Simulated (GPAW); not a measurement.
## Energy-loss spectra of TePb at finite momentum

What would EELS show for TePb at finite q?

Program: GPAW 26.7.0. Level of theory: DFT, LDA, plane-wave PAW (GPAW data sets), scalar-relativistic, RPA, finite momentum transfer. Results are calculated unless marked as measured.

Most raw output is cut from this account.

### Step 1. The starting structure

The structure is cubic, space group Fm-3m (No. 225). The conventional cell has a = 6.462 Å, b = 6.462 Å, c = 6.462 Å, α = 90.00°, β = 90.00°, γ = 90.00°. Nearest to Pb lie 6 Te at 3.23 Å. Te has 6 Pb at 3.23 Å nearest. Farther neighbours and most contacts between anions are not listed.

### Step 2. Ground state

The self-consistent density comes first; it also tells whether there is a gap, which decides the occupations and the need for a Drude term.

This step: DFT, LDA, plane-wave PAW (GPAW data sets), scalar-relativistic, ground state (GPAW 26.7.0).

Input file gs.py:

```python
from ase import Atoms
from ase.dft.bandgap import bandgap
from gpaw import GPAW, PW, FermiDirac

atoms = Atoms(['Pb', 'Te'],
              cell=[[0.000000000000, 3.231000000000, 3.231000000000],
                    [3.231000000000, 0.000000000000, 3.231000000000],
                    [3.231000000000, 3.231000000000, 0.000000000000]],
              scaled_positions=[[0.000000000000, 0.000000000000, 0.000000000000],
                                [0.500000000000, 0.500000000000, 0.500000000000]],
              pbc=[True, True, True])
atoms.calc = GPAW(mode=PW(400), xc='LDA', kpts={'size': (6, 6, 6), 'gamma': True},
                  occupations=FermiDirac(0.05), maxiter=150, txt='gs.txt')
print('energy (eV)', atoms.get_potential_energy())
print('Fermi level (eV)', atoms.calc.get_fermi_level())
print('valence electrons', atoms.calc.get_number_of_electrons())
print('gap (eV)', bandgap(atoms.calc, output=None)[0])
print('direct gap (eV)', bandgap(atoms.calc, direct=True, output=None)[0])
atoms.calc.write('gs.gpw')
```

Started as:

```
$ OMP_NUM_THREADS=1 python gs.py
```

The job ended after 5.6 s (1 thread of Arm Neoverse V2, shared host; peak memory 0.14 GiB).

Numbers from this step:

- energy: -8.994 eV
- Fermi energy: 5.645 eV
- gap on the k-mesh: 0.6165 eV
- direct gap on the mesh: 0.6165 eV
- electrons: 20

There is a gap, 0.62 eV on this mesh (points off the mesh can give less).

### Step 3. Bands for the response

At the fixed density, many empty bands are solved on the mesh of the response, since the spectrum sums over them.

This step: DFT, LDA, plane-wave PAW (GPAW data sets), scalar-relativistic, bands at fixed density (GPAW 26.7.0).

Input file nscf.py:

```python
from ase.dft.bandgap import bandgap
from gpaw import GPAW, FermiDirac

calc = GPAW('gs.gpw').fixed_density(kpts={'size': (16, 16, 16), 'gamma': True}, nbands=49, convergence={'bands': 43},
                                    occupations=FermiDirac(0.001), txt='nscf.txt')
print('gap (eV)', bandgap(calc, output=None)[0])
print('direct gap (eV)', bandgap(calc, direct=True, output=None)[0])
print('top band over the Fermi level (eV)', min(calc.get_eigenvalues(kpt=k)[42] for k in range(len(calc.get_ibz_k_points()))) - calc.get_fermi_level())
calc.write('full.gpw', mode='all')
```

Started as:

```
$ OMP_NUM_THREADS=1 python nscf.py
```

Wall time 3.9 min (1 thread); peak memory 0.32 GiB.

### Step 4. Loss at finite momentum

The inverse dielectric function at finite momentum is what electrons and inelastic X-rays measure.

This step: DFT, LDA, plane-wave PAW (GPAW data sets), scalar-relativistic, RPA, finite momentum transfer (GPAW 26.7.0).

Input file eels.py:

```python
import numpy as np
from gpaw.response.df import DielectricFunction

df = DielectricFunction('full.gpw', frequencies={'type': 'nonlinear', 'domega0': 0.03, 'omega2': 8},
                        ecut=50,
                        eta=0.1,
                        nbands=43,
                        txt='df.txt')
for i, q_c in enumerate([[0.0000000000, 0.1250000000, 0.0000000000], [0.0000000000, 0.2500000000, 0.0000000000], [0.0000000000, 0.5000000000, 0.0000000000]]):
    df.get_eels_spectrum(xc='RPA', q_c=np.array(q_c), filename=f'eels_{i}.csv')
```

Started as:

```
$ OMP_NUM_THREADS=1 python eels.py
```

It took 2.5 min on 1 thread; peak memory 0.31 GiB.

Numbers from this step:

```
centre of weight of the strongest loss peak in the window : 14.19 eV
```

The loss function −Im 1/ε(q,E) has structure finer than the step of the table below, so its rows give means over 1 eV, whole bins alone (the curve runs from 0 to 27.8 eV). Peaks (eV: height): q = 0.21 Å⁻¹ 14.4: 2.59, 18.6: 1.06; q = 0.42 Å⁻¹ 14.8: 2.06, 20.8: 1.24; q = 0.84 Å⁻¹ 8.5: 0.693, 20.7: 1.68.

The momentum lies along (0.58, -0.58, 0.58); shown as far as the bands summed reach, 28 eV; sum at mesh points, not converged in k. Loss function −Im 1/ε(q,E) against energy loss; means over each step:

```
energy loss (eV)  q = 0.21 Å⁻¹  q = 0.42 Å⁻¹  q = 0.84 Å⁻¹
               1       0.00292       0.00237       0.00134
               2        0.0122        0.0106       0.00687
               3        0.0253        0.0275        0.0197
               4        0.0507        0.0370        0.0471
               5         0.142        0.0642        0.0870
               6         0.310         0.163         0.124
               7         0.347         0.388         0.178
               8         0.349         0.592         0.445
               9         0.465         0.472         0.572
              10         0.590         0.493         0.459
              11         0.793         0.706         0.473
              12          1.16         0.967         0.517
              13          1.60          1.22         0.666
              14          2.24          1.70         0.771
              15          1.95          1.89         0.907
              16          1.20          1.34          1.01
              17         0.867          1.00         0.958
              18         0.840         0.889          1.01
              19         0.998          1.11          1.32
              20         0.904          1.07          1.55
              21         0.944          1.10          1.53
              22         0.839         0.875          1.10
              23         0.628         0.642         0.812
              24         0.465         0.457         0.542
              25         0.404         0.391         0.459
              26         0.384         0.371         0.410
              27         0.397         0.378         0.399
```

### Step 5. Results

| Property | Result |
| --- | --- |
| centre of weight of the strongest loss peak in the window (loss at finite momentum, q = 0.21 per Å) | 14.2 eV |

At q = 0.21 Å⁻¹ the loss function has distinct maxima near 14.4 eV, 18.7 eV and 20.9 eV. Heights and fine structure depend on the k-mesh and the broadening typed. Spin-orbit coupling is left out although heavy atoms are present. The window ends at 28 eV, and stronger loss can lie above it. Excitons are missing, and the LDA gap shifts the onset of loss.

[Machine, clock and banner lines and Python warnings are left out of the logs.]

[Logs are printed without paths, hosts, clocks, repeated set-up lines and the standing remarks that a program may print on its own settings, such as how far it seeks lower states.]

[Hosts, paths, dates, database ids (printed as entryN), source tags and the programs' standing remarks are cut or masked in the printed files.]
